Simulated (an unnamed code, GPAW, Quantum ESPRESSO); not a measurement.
# Angle-resolved view of monolayer PbBiIO2, part 2 of 9

How far below the vacuum do the levels of monolayer PbBiIO2 lie, and where along the normal do they sit? Spin–orbit coupling is left out of the bands unless a step names it.

unnamed code, Quantum ESPRESSO 7.5 and GPAW 26.7.0; DFT, LDA, plane-wave PAW, default files, scalar-relativistic (the session's first sound run).

So far, gap on the k-mesh (eV): step 2 (the crystal that the slab is cut from) 1.67.

**3. Relaxation**

System of this step: BiPbIO2. The cell holds 5 atoms: 1 I, 1 Bi, 2 O and 1 Pb. Cell: a = 4.073 Å, b = 4.073 Å, c = 19.634 Å, α = 90.0°, β = 90.0°, γ = 90.0°. It derives from BiPbIO2. How the cell was made: sheets cut from a layered crystal; 1 sheet. Regions: L1, 1 atom (1 I); L2, 1 atom (1 Bi); L3, 2 atoms (2 O); rest, 1 atom (1 Pb). Vacuum lies along c.

Levels and vacuum steps follow bond lengths, so the atoms are relaxed first. A dipole correction cancels the field between unlike faces. A dispersion term is on. Its parameters are those fitted for PBE, a rough choice beside LDA, which binds strongly by itself.

input.yaml

```yaml
crystal:
  lattice:
    - [4.073462, 0.0, 0.0]
    - [0.0, 4.073462, 0.0]
    - [0.0, 0.0, 19.6339473151]
  atoms:
    - { symbol: I, position: [0.5, 0.5, 0.61800855] }
    - { symbol: Bi, position: [0.0, 0.0, 0.505490324] }
    - { symbol: O, position: [0.5, 0.0, 0.450483849] }
    - { symbol: O, position: [0.0, 0.5, 0.450483849] }
    - { symbol: Pb, position: [0.5, 0.5, 0.38199145] }
kpoints:
  mp_grid: { grid: [6, 6, 1] }
scf:
  occupations: { method: fermi_dirac, width: 0.02 }
  n_extra_bands: 8
hamiltonian:
  xc: lda
  pseudopotentials: { kind: paw }
  dispersion: d3bj
output:
  forces: true
  write_potential: true
  volumetric_format: []
efield:
  axis: 3
  dipole_correction: true
relax:
  f_tol: 0.03
  max_steps: 45
```

Started as:

```bash
$ dft run input.yaml --threads 4 --pin off --max-ram 12288MiB --backend cpu --events-out ev --progress --plain --runs-dir out
```

Numbers of over 12 decimals in the logs are rounded to 6 here.

The program printed:

```text
Warning: the engine holds no damping parameters fitted to this dispersion correction and functional, so the run takes those fitted to pbe (hamiltonian.dispersion, under Limitations)
[...]
Crystal: 5 atoms, lattice volume = 325.788 Å³
Basis set: ecut = 420 eV, 6393 PW (Γ)
Bands: 37, of which v1, the nominal top of the filled ones, is band 29 counted from 1 (28 counted from 0)
Symmetry: 8 space group operations
[...]
k-points: 10 of 36
[...]
SCF iter   1: F=—  HF=-32154.841444 eV  |F-HF|=—  |Δ(HF+E_count)|=         —  Δρ=8.45e-3  dr2=2.91e-1  ethr=1.77e-3  p=-0.362 e·Å  D=-2.01e-1 V/Å  ΔV_dip=3.95 eV  dr2_dipole=1.20e-2  V_vac-E_F(+/−)=6.42/2.47 eV  ⟨swp⟩=8.5  Hψ=1883  notcnv=0
efield: sawtooth ramp at fractional position 0.9500 (placed from the atoms, in the widest stretch of the axis that holds none; the zero of the levels goes with the place), width 0.1000; the density the first Hamiltonian is built on has a dipole p = -0.362 e·Å; the dipole correction subtracts the counter field D = -2.01e-1 V/Å, which shifts the + side's vacuum level by +3.95 eV against the − side's; the planar-averaged density in the ramp window peaks in size at 3.7e-5 e/Å³
[...]
SCF iter   2: F=—  HF=-32154.865423 eV  |F-HF|=—  |Δ(HF+E_count)|=   2.40e-2  Δρ=9.15e-3  dr2=9.03e-1  ethr=5.02e-4  p=-0.417 e·Å  D=-2.31e-1 V/Å  ΔV_dip=4.54 eV  dr2_dipole=2.42e-1  V_vac-E_F(+/−)=6.58/2.04 eV  ⟨swp⟩=3.1  Hψ=740  notcnv=0  defer=17  recentre
[...]
SCF iter   7: F=-32154.786564 eV  HF=-32154.786573 eV  |F-HF|=8.76e-6  |Δ(HF+E_count)|=   1.04e-6  Δρ=1.50e-5  dr2=8.03e-6  ethr=3.88e-8  p=-0.380 e·Å  D=-2.11e-1 V/Å  ΔV_dip=4.14 eV  dr2_dipole=6.02e-6  V_vac-E_F(+/−)=6.32/2.18 eV  ⟨swp⟩=11.8  Hψ=3348  notcnv=0
SCF 1 converged in 7 iterations: F = -32154.786564 eV  dr2 = 8.03e-6
[...]
relax step   1: F+E_penalty+E_count = -32154.78656381 eV  Δ(F+E_penalty+E_count) = +0.000e0 eV  max|allowed force component| = 2.542e0 eV/Å  Δτ_max = 0.0000 Å  (7 SCF iters, dr2 threshold 2.25e-5 eV, accepted)
[...]
iter 1 solved again at ethr=1.58e-3 eV; its pass at ethr=3.10e-3 eV (dr2=9.17e-1 eV) is discarded
SCF iter   1: F=—  HF=-32155.499283 eV  |F-HF|=—  |Δ(HF+E_count)|=         —  Δρ=6.79e-3  dr2=9.24e-1  ethr=1.58e-3  p=-0.380 e·Å  D=-2.11e-1 V/Å  ΔV_dip=4.14 eV  dr2_dipole=3.35e-1  V_vac-E_F(+/−)=6.39/2.24 eV  ⟨swp⟩=1.0  Hψ=1684  notcnv=0  defer=3
efield: sawtooth ramp at fractional position 0.9500 (handed on by an earlier solve), width 0.1000; the density the first Hamiltonian is built on has a dipole p = -0.380 e·Å; the dipole correction subtracts the counter field D = -2.11e-1 V/Å, which shifts the + side's vacuum level by +4.14 eV against the − side's; the planar-averaged density in the ramp window peaks in size at 8.4e-6 e/Å³
[...]
SCF iter   2: F=—  HF=-32155.478937 eV  |F-HF|=—  |Δ(HF+E_count)|=   2.03e-2  Δρ=8.50e-3  dr2=9.82e-1  ethr=1.58e-3  p=-0.084 e·Å  D=-4.64e-2 V/Å  ΔV_dip=0.91 eV  dr2_dipole=3.12e-1  V_vac-E_F(+/−)=5.27/4.36 eV  ⟨swp⟩=5.4  Hψ=822  notcnv=0  defer=12
[...]
SCF iter   6: F=-32155.302875 eV  HF=-32155.302926 eV  |F-HF|=5.15e-5  |Δ(HF+E_count)|=   4.48e-5  Δρ=9.02e-5  dr2=5.35e-5  ethr=1.72e-7  p=-0.227 e·Å  D=-1.26e-1 V/Å  ΔV_dip=2.48 eV  dr2_dipole=1.49e-5  V_vac-E_F(+/−)=5.80/3.32 eV  ⟨swp⟩=12.2  Hψ=3810  notcnv=0
SCF 2 converged in 6 iterations: F = -32155.302875 eV  dr2 = 5.35e-5
relax step   2: F+E_penalty+E_count = -32155.30287453 eV  Δ(F+E_penalty+E_count) = -5.163e-1 eV  max|allowed force component| = 9.153e-1 eV/Å  Δτ_max = 0.1993 Å  (6 SCF iters, dr2 threshold 1.00e-4 eV, accepted)
[...]
SCF iter   6: F=-32155.462433 eV  HF=-32155.462459 eV  |F-HF|=2.63e-5  |Δ(HF+E_count)|=   8.78e-7  Δρ=8.38e-5  dr2=2.70e-5  ethr=9.03e-8  p=-0.210 e·Å  D=-1.17e-1 V/Å  ΔV_dip=2.29 eV  dr2_dipole=5.08e-6  V_vac-E_F(+/−)=5.84/3.55 eV  ⟨swp⟩=13.4  Hψ=3816  notcnv=0
SCF 3 converged in 6 iterations: F = -32155.462433 eV  dr2 = 2.70e-5
relax step   3: F+E_penalty+E_count = -32155.46243252 eV  Δ(F+E_penalty+E_count) = -1.596e-1 eV  max|allowed force component| = 2.720e-1 eV/Å  Δτ_max = 0.1951 Å  (6 SCF iters, dr2 threshold 5.24e-5 eV, accepted)
[...]
relax step   4: F+E_penalty+E_count = -32155.47579202 eV  Δ(F+E_penalty+E_count) = -1.336e-2 eV  max|allowed force component| = 5.773e-2 eV/Å  Δτ_max = 0.0899 Å  (6 SCF iters, dr2 threshold 6.53e-6 eV, accepted)
SCF iter   1: F=—  HF=-32155.476449 eV  |F-HF|=—  |Δ(HF+E_count)|=         —  Δρ=2.87e-4  dr2=4.03e-4  ethr=7.18e-6  p=-0.204 e·Å  D=-1.13e-1 V/Å  ΔV_dip=2.22 eV  dr2_dipole=7.98e-6  V_vac-E_F(+/−)=5.87/3.64 eV  ⟨swp⟩=3.1  Hψ=849  notcnv=0  defer=20
[...]
SCF iter   7: F=-32155.476458 eV  HF=-32155.476458 eV  |F-HF|=6.08e-9  |Δ(HF+E_count)|=   2.14e-8  Δρ=2.17e-6  dr2=1.38e-8  ethr=1.72e-10  p=-0.204 e·Å  D=-1.13e-1 V/Å  ΔV_dip=2.22 eV  dr2_dipole=3.46e-10  V_vac-E_F(+/−)=5.87/3.65 eV  ⟨swp⟩=10.1  Hψ=2607  notcnv=0
SCF 5 converged in 7 iterations: F = -32155.476458 eV  dr2 = 1.38e-8
relax step   5: F+E_penalty+E_count = -32155.47645762 eV  Δ(F+E_penalty+E_count) = -6.656e-4 eV  max|allowed force component| = 1.293e-2 eV/Å  Δτ_max = 0.0140 Å  (7 SCF iters, accepted)
NSCF: frozen V_eff on 10 k-points
the band table was solved once a step of the walk had ended and its energy, with any forces and stress, was formed, with the checks that follow a solve (2109 applications of the Hamiltonian). They found nothing against the state; the energy, forces and stress were not computed again (output.eigenvalues in the input reference)
WARN: The output density's exchange-correlation potential varies sharply where the density is thin. Do not read a vacuum level from v_tot or v_xc, or from such a field of the output density. On a cell that repeats whose density bears no net charge and no dipole along the vacuum's axis use v_es (v_loc + v_h of the components); under efield.dipole_correction with no amplitude use v_es + v_field, which holds any externa [...]
SCF converged after 7 iterations
Free energy (F): -32155.476458 eV
[...]
Internal energy: -32155.476458 eV  (E = F + TS)
E sigma→0 (E₀):  -32155.476458 eV
Fermi energy:    -0.039716 eV
Dipole field:    D = -0.113184 V/Å  (p = -0.203779 e·Å, saw-weighted, corrected)
Work function:   Φ+ = 5.8693 eV   Φ− = 3.6470 eV
Levels:          The Fermi level and band energies are counted from a zero that moves with the ramp; work functions are not
[...]
--- Forces (eV/Å), atoms counted from 1 ---
  atom   1  I      0.00000000     0.00000000     0.00103190
  atom   2  Bi     0.00000000     0.00000000    -0.01321124
  atom   3  O      0.00000000     0.00000000     0.00359335
  atom   4  O     -0.00000000     0.00000000     0.00359335
  atom   5  Pb    -0.00000000     0.00000000     0.00359469
  max |Σ_I F_I| component: 1.40e-3 eV/Å
--- Band table (eV; the first three rows and the last of 10) ---
  k-point 0: bands = [... 25 lower, -2.1027, -1.4485, -1.3778, -1.3778, 0.7740, 1.2311, 3.7753, 3.8399, ... 4 higher]
  k-point 1: bands = [... 25 lower, -2.1247, -1.5861, -1.3897, -1.2670, 1.6171, 1.7374, 3.2650, 3.7712, ... 4 higher]
  k-point 2: bands = [... 25 lower, -2.1176, -1.4524, -1.3232, -1.0143, 2.3045, 2.8258, 3.2305, 3.3173, ... 4 higher]
  k-point 9: bands = [... 25 lower, -2.7067, -2.2933, -2.0367, -1.2605, 2.1070, 2.1070, 3.2922, 4.2830, ... 4 higher]
--- Relaxed structure (5 steps of the walk, 5 accepted, 0 SCFs on fresh bases) ---
  F+E_penalty+E_count = -32155.47645762 eV   max|allowed force component| = 1.293e-2 eV/Å
  atoms:
    - { symbol: I, position: [0.5, 0.5, 0.597627] }
    - { symbol: Bi, position: [0, 0.0, 0.511233] }
    - { symbol: O, position: [0.5, 0.0, 0.451343] }
    - { symbol: O, position: [0, 0.5, 0.451343] }
    - { symbol: Pb, position: [0.5, 0.5, 0.394911] }
```

Wall time 9.8 s (4 threads of Intel Xeon Platinum 8375C at 2.90GHz (Ice Lake), shared host); peak memory 0.72 GiB.

The steps of the relaxation:

```csv
step,energy less that of the first step (eV),largest force component (eV/Å)
1,0.0000,2.5417
2,-0.5163,0.9153
3,-0.6759,0.2720
4,-0.6892,0.0577
5,-0.6899,0.0129
```

Forces are held to the 8 operations that the run works with; a distortion that breaks them can't arise in this run.

The atoms that moved most (Å):

```csv
atom,dx,dy,dz,length
I1,0.000,0.000,-0.400,0.400
Pb5,0.000,0.000,0.254,0.254
Bi2,0.000,0.000,0.113,0.113
O3,0.000,0.000,0.017,0.017
O4,0.000,0.000,0.017,0.017
```

Final coordinates:

```cif
data_structure
_symmetry_space_group_name_H-M 'P 1'
_symmetry_Int_Tables_number 1
_cell_length_a 4.0735
_cell_length_b 4.0735
_cell_length_c 19.6339
_cell_angle_alpha 90.000
_cell_angle_beta 90.000
_cell_angle_gamma 90.000
_cell_volume 325.79
loop_
_atom_site_label
_atom_site_type_symbol
_atom_site_fract_x
_atom_site_fract_y
_atom_site_fract_z
_atom_site_occupancy
I1 I 0.50000 0.50000 0.59763 1
Bi2 Bi 0.00000 0.00000 0.51123 1
O3 O 0.50000 0.00000 0.45134 1
O4 O 0.00000 0.50000 0.45134 1
Pb5 Pb 0.50000 0.50000 0.39491 1
```

Numbers from this step:

* free energy: -32155.4765 eV
* Fermi energy: -0.03972 eV
* gap on the k-mesh: 1.641 eV
* ionisation potential, upper face: 6.697 eV
* upper vacuum level less the lowest empty level (Kohn–Sham affinity): 5.055 eV
* ionisation potential, lower face: 4.475 eV

The relaxation ends 138 meV an atom lower, with a largest force component of 0.013 eV/Å.

**4. Layer-resolved bands, DOS and potential**

The main run: bands along the zone's path, the projected DOS and the planar potential.

input.yaml

```yaml
crystal:
  lattice:
    - [4.073462, 0.0, 0.0]
    - [0.0, 4.073462, 0.0]
    - [0.0, 0.0, 19.6339473151]
  atoms:
    - { symbol: I, position: [0.5, 0.5, 0.5976269228] }
    - { symbol: Bi, position: [0.0, 0.0, 0.5112333123] }
    - { symbol: O, position: [0.5, 0.0, 0.4513434791] }
    - { symbol: O, position: [0.0, 0.5, 0.4513434791] }
    - { symbol: Pb, position: [0.5, 0.5, 0.3949108287] }
kpoints:
  mp_grid: { grid: [6, 6, 1] }
scf:
  occupations: { method: fermi_dirac, width: 0.02 }
  n_extra_bands: 8
hamiltonian:
  xc: lda
  pseudopotentials: { kind: paw }
output:
  forces: true
  write_potential: true
  volumetric_format: []
  efg: { contact_densities: true }
  dos:
    projected: true
    de: 0.05
    e_range: [-30, 12]
    method: { smearing: { sigma: 0.12, scheme: gaussian } }
  eigenstates:
    kpoints:
      - [0.5, 0.5, 0.0]
      - [0.475, 0.475, 0.0]
      - [0.45, 0.45, 0.0]
      - [0.425, 0.425, 0.0]
      - [0.4, 0.4, 0.0]
      - [0.375, 0.375, 0.0]
      # [... 40 more points ...]
      - [0.5, 0.42857143, 0.0]
      - [0.5, 0.46428571, 0.0]
    e_range: [-8.0, 6.0]
    unfold:
      supercell_matrix: [[1, 0, 0], [0, 1, 0], [0, 0, 1]]
      layers:
        axis: 3
        edges: [0.191182, 0.434457, 0.459415, 0.533123, 0.560773, 0.801355]
efield:
  axis: 3
  dipole_correction: true
```

The program printed:

```text
[...]
Crystal: 5 atoms, lattice volume = 325.788 Å³
Basis set: ecut = 420 eV, 6393 PW (Γ)
Bands: 37, of which v1, the nominal top of the filled ones, is band 29 counted from 1 (28 counted from 0)
Symmetry: 8 space group operations
[...]
k-points: 10 of 36
[...]
SCF iter   1: F=—  HF=-32154.479628 eV  |F-HF|=—  |Δ(HF+E_count)|=         —  Δρ=7.22e-3  dr2=2.41e-1  ethr=1.77e-3  p=-0.271 e·Å  D=-1.51e-1 V/Å  ΔV_dip=2.96 eV  dr2_dipole=4.38e-2  V_vac-E_F(+/−)=6.24/3.28 eV  ⟨swp⟩=9.8  Hψ=1974  notcnv=0  defer=1
[...]
SCF iter   8: F=-32154.427125 eV  HF=-32154.427125 eV  |F-HF|=3.45e-9  |Δ(HF+E_count)|=   7.40e-8  Δρ=3.89e-6  dr2=5.17e-8  ethr=1.72e-10  p=-0.204 e·Å  D=-1.13e-1 V/Å  ΔV_dip=2.22 eV  dr2_dipole=1.65e-9  V_vac-E_F(+/−)=5.87/3.65 eV  ⟨swp⟩=19.9  Hψ=3635  notcnv=0
SCF 1 converged in 8 iterations: F = -32154.427125 eV  dr2 = 5.17e-8
[...]
efield: sawtooth ramp at fractional position 0.9463 (kept from the solve that this one continues, or follows in the run), width 0.1000; the density the first Hamiltonian is built on has a dipole p = -0.204 e·Å; the dipole correction subtracts the counter field D = -1.13e-1 V/Å, which shifts the + side's vacuum level by +2.22 eV against the − side's; the planar-averaged density in the ramp window peaks in size at 3.8e-6 e/Å³
[...]
SCF converged after 8 iterations
Free energy (F): -32154.427125 eV
[...]
Internal energy: -32154.427125 eV  (E = F + TS)
E sigma→0 (E₀):  -32154.427125 eV
Fermi energy:    -0.031339 eV
Dipole field:    D = -0.113209 V/Å  (p = -0.203823 e·Å, saw-weighted, corrected)
Work function:   Φ+ = 5.8695 eV   Φ− = 3.6468 eV
[...]
--- Forces (eV/Å), atoms counted from 1 ---
  atom   1  I     -0.00000000     0.00000000     0.10165089
  atom   2  Bi     0.00000000     0.00000000     0.00238459
  atom   3  O      0.00000000     0.00000000    -0.01465064
  atom   4  O      0.00000000     0.00000000    -0.01465064
  atom   5  Pb    -0.00000000     0.00000000    -0.07614125
  max |Σ_I F_I| component: 1.41e-3 eV/Å
[...]
atom   1  I  V_zz =   -11.974341   η = 0.0000   by run symmetry: allowed
            electrostatic potential = -8881.069445 V   contact ρ = 1597659.486506 e/Å³
  atom   2  Bi V_zz =    -5.495827   η = 0.0000   by run symmetry: allowed
            electrostatic potential = -17818.270317 V   contact ρ = 17837927.139416 e/Å³
  atom   3  O  V_zz =    +2.526559   η = 0.8787   by run symmetry: allowed
            electrostatic potential = -614.873520 V   contact ρ = 2127.467714 e/Å³
  atom   4  O  V_zz =    +2.526559   η = 0.8787   by run symmetry: allowed
            electrostatic potential = -614.873520 V   contact ρ = 2127.467714 e/Å³
  atom   5  Pb V_zz =   -13.472561   η = 0.0000   by run symmetry: allowed
            electrostatic potential = -17468.163874 V   contact ρ = 16469074.331638 e/Å³
--- Band table (eV; the first three rows and the last of 10) ---
  k-point 0: bands = [... 25 lower, -2.0943, -1.4401, -1.3694, -1.3694, 0.7824, 1.2395, 3.7788, 3.8483, ... 4 higher]
  k-point 1: bands = [... 25 lower, -2.1164, -1.5778, -1.3813, -1.2586, 1.6255, 1.7458, 3.2734, 3.7796, ... 4 higher]
  k-point 2: bands = [... 25 lower, -2.1092, -1.4440, -1.3148, -1.0059, 2.3129, 2.8342, 3.2389, 3.3258, ... 4 higher]
  k-point 9: bands = [... 25 lower, -2.6983, -2.2849, -2.0283, -1.2521, 2.1154, 2.1154, 3.3006, 4.2915, ... 4 higher]
```

It took 12 s on 4 threads; peak memory 0.94 GiB; 46 s of CPU time.

Numbers from this step:

```
free energy                                    : -32154.4271 eV
Fermi energy                                   : -0.03134 eV
share of occupied states in no projected shell : 0.0039 of the occupied states in the window
```

A(k,E), total over k along the path and E. Zero: valence-band maximum.

Ten even steps from '0' (0.04 eV⁻¹) to '9' (3.84 eV⁻¹), each cell a mean:
```
445555567421112333200011356544
444455776666766652112345543344
333346442344344457899975433333
112333322210001134543333344211
554211133100000145333322111345
222223333531113521001112222222
000000000134443100000000000000
000000000001210000000000000000
000000000000000000000000000000
000000011001111111122210000000
332213445556666677766665322233
334678776676666654445566765433
899997666555544333222223468998
877421123478888742111111367778
122343345421112467644357754321
333335531000000012455553111233
322333332100000011368743222223
444321113333333455432234444444
001122223334443211000001111100
000000000000100000000000000000
000000000122222100000000000000
000000022110001122100000000000
```
Columns: k along the path (Å⁻¹) from 0 to 2.63; rows upwards: E (eV) from -6.87 to 5.67.

A(k,E), top over k along the path and E. Zero: valence-band maximum.

Values in eV⁻¹, 12 rows by 16 columns, each cell a mean:
```
0.25 0.28 0.30 0.33 0.28 0.20 0.27 0.22 0.19 0.09 0.08 0.12 0.23 0.27 0.28 0.25
0.33 0.25 0.25 0.27 0.27 0.23 0.19 0.24 0.32 0.51 0.57 0.52 0.36 0.29 0.27 0.33
0.27 0.24 0.13 0.12 0.23 0.12 0.05 0.07 0.23 0.18 0.08 0.07 0.10 0.12 0.23 0.27
0.05 0.06 0.08 0.09 0.09 0.26 0.27 0.29 0.13 0.04 0.04 0.04 0.04 0.06 0.06 0.05
0.04 0.04 0.04 0.06 0.06 0.08 0.13 0.10 0.07 0.08 0.10 0.10 0.06 0.04 0.04 0.04
0.37 0.30 0.27 0.53 0.61 0.70 0.91 0.82 0.84 0.99 1.05 1.04 0.76 0.37 0.32 0.37
0.39 0.80 1.18 1.03 1.00 1.02 0.87 0.93 0.75 0.53 0.44 0.46 0.76 1.06 0.75 0.39
0.85 0.55 0.21 0.16 0.21 0.15 0.10 0.13 0.26 0.21 0.19 0.19 0.23 0.34 0.62 0.85
0.20 0.19 0.25 0.24 0.10 0.03 0.03 0.03 0.06 0.21 0.23 0.20 0.15 0.12 0.15 0.20
0.25 0.23 0.14 0.08 0.06 0.04 0.03 0.04 0.06 0.08 0.13 0.17 0.18 0.20 0.23 0.25
0.03 0.03 0.04 0.04 0.03 0.02 0.02 0.02 0.02 0.02 0.02 0.02 0.03 0.04 0.04 0.03
0.01 0.01 0.01 0.01 0.02 0.03 0.03 0.03 0.02 0.01 0.01 0.01 0.01 0.01 0.01 0.01
```
Columns: k along the path (Å⁻¹) from 0 to 2.63; rows upwards: E (eV) from -6.87 to 5.67.

A(k,E), middle over k along the path and E. Zero: valence-band maximum.

Ten even steps from '0' (0.01 eV⁻¹) to '9' (1.11 eV⁻¹), each cell a mean:
```
334444333210101110000001244433
333334565445664442112244332333
222224332243334457999965432222
111221112210000123443443233211
443210112100000123111111111344
112233322320001310000001222211
000000000022222000000000000000
000000000001210000000000000000
000000000000000000000000000000
000000000000000000000000000000
111101233333233344333322111111
222344443333334333333333332222
666665444445543222111112245676
444321112479998742111011355444
111233346531112477643347854211
222234531100000012455563111222
433444432100000012379954322234
665321123443334566532244445566
001223333344544321000001111100
000000000000000000000000000000
000000000111111100000000000000
000000011100000111000000000000
```
Columns: k along the path (Å⁻¹) from 0 to 2.63; rows upwards: E (eV) from -6.87 to 5.67.

A(k,E), bottom over k along the path and E. Zero: valence-band maximum.

Values in eV⁻¹, 12 rows by 16 columns, each cell a mean:
```
0.82 0.80 0.81 0.94 1.10 0.53 0.40 0.45 0.63 0.31 0.16 0.19 0.38 0.75 0.77 0.82
0.23 0.46 0.88 0.76 0.32 0.38 0.38 0.42 0.48 0.68 0.69 0.63 0.65 0.65 0.46 0.23
0.68 0.57 0.28 0.39 0.61 0.24 0.10 0.14 0.51 0.68 0.62 0.61 0.46 0.33 0.53 0.68
0.11 0.11 0.14 0.14 0.15 0.46 0.57 0.54 0.23 0.08 0.08 0.09 0.12 0.15 0.12 0.11
0.04 0.04 0.03 0.04 0.04 0.06 0.09 0.07 0.05 0.04 0.04 0.04 0.04 0.04 0.04 0.04
0.11 0.09 0.08 0.12 0.19 0.21 0.20 0.21 0.22 0.20 0.17 0.15 0.14 0.11 0.10 0.11
0.39 0.49 0.58 0.51 0.39 0.32 0.32 0.31 0.31 0.34 0.39 0.42 0.43 0.44 0.47 0.39
0.52 0.42 0.26 0.19 0.36 0.49 0.49 0.50 0.49 0.38 0.26 0.23 0.33 0.49 0.45 0.52
0.20 0.26 0.37 0.46 0.24 0.08 0.06 0.07 0.11 0.27 0.44 0.49 0.36 0.20 0.22 0.20
0.39 0.35 0.25 0.19 0.24 0.27 0.26 0.27 0.30 0.33 0.30 0.28 0.32 0.35 0.37 0.39
0.04 0.05 0.08 0.12 0.14 0.17 0.21 0.18 0.11 0.06 0.04 0.03 0.04 0.05 0.05 0.04
0.01 0.01 0.01 0.11 0.43 0.47 0.43 0.45 0.48 0.37 0.16 0.02 0.01 0.01 0.01 0.01
```
Columns: k along the path (Å⁻¹) from 0 to 2.63; rows upwards: E (eV) from -6.87 to 5.67.

Peaks of A(k,E) at the labelled points: for each region the eleven nearest the zero at most, each over 6 % of that point's highest, and the highest may be left out; weight and spread sum the levels within three half widths or 0.3 eV, so near peaks share levels. Peaks of the spectral function, the first 40 of 85 rows:

```csv
point,weight on,E (eV),A (1/eV),weight near the peak,rms spread of levels (eV)
M,total,-4.13,3.328,2,0
M,total,-3.27,1.897,1,0
M,total,-1.87,5.202,4,0.193
M,total,-1.43,3.11,5,0.292
M,total,-0.39,1.872,1,0
M,total,2.97,3.288,2,0
M,total,4.17,1.853,1,0
M,total,5.15,3.432,2,0
M,top,-4.13,0.534,0.315,0
M,top,-3.27,0.331,0.162,0
M,top,-1.87,2.105,1.313,0.013
M,top,-0.39,0.888,0.53,0
M,top,2.97,0.54,0.321,0
M,top,4.17,0.694,0.414,0
M,top,5.15,0.49,0.286,0
M,middle,-4.13,1.255,0.77,0
M,middle,-3.27,0.434,0.217,0
M,middle,-1.85,0.891,0.773,0.214
M,middle,-1.41,0.781,1.041,0.296
M,middle,-0.41,0.227,0.1,0
M,middle,2.97,0.811,0.495,0
M,middle,4.17,0.478,0.263,0
M,middle,5.15,0.865,0.521,0
M,bottom,-4.13,0.859,0.524,0
M,bottom,-3.27,0.292,0.137,0
M,bottom,-1.85,1.277,0.888,0.149
M,bottom,-0.39,0.228,0.108,0
M,bottom,2.97,1.485,0.916,0
M,bottom,4.17,0.215,0.057,0
M,bottom,5.15,1.545,0.887,0
Γ,total,-6.07,1.68,1,0
Γ,total,-4.67,3.263,2,0
Γ,total,-1.99,4.419,3,0.079
Γ,total,-1.23,2.329,1,0
Γ,total,-0.53,4.902,3,0.033
Γ,total,1.65,1.948,2,0.229
Γ,total,2.09,1.941,2,0.229
Γ,total,4.69,4.766,3,0.033
Γ,top,-1.21,0.837,0.391,0
Γ,top,-0.51,2.813,1.76,0.024
```

(Part 2 of 9 ends here.)

[Logs are printed without paths, hosts, clocks, repeated set-up lines and the standing remarks that a program may print on its own settings, such as how far it seeks lower states.]

[Hosts, paths, dates, database ids (printed as entryN), source tags and the programs' standing remarks are cut or masked in the printed files.]

[Maps of the electrostatic potential energy from the unnamed code leave out the sawtooth potential of an applied field or a dipole correction, so their vacuum need not be flat; work functions include it.]
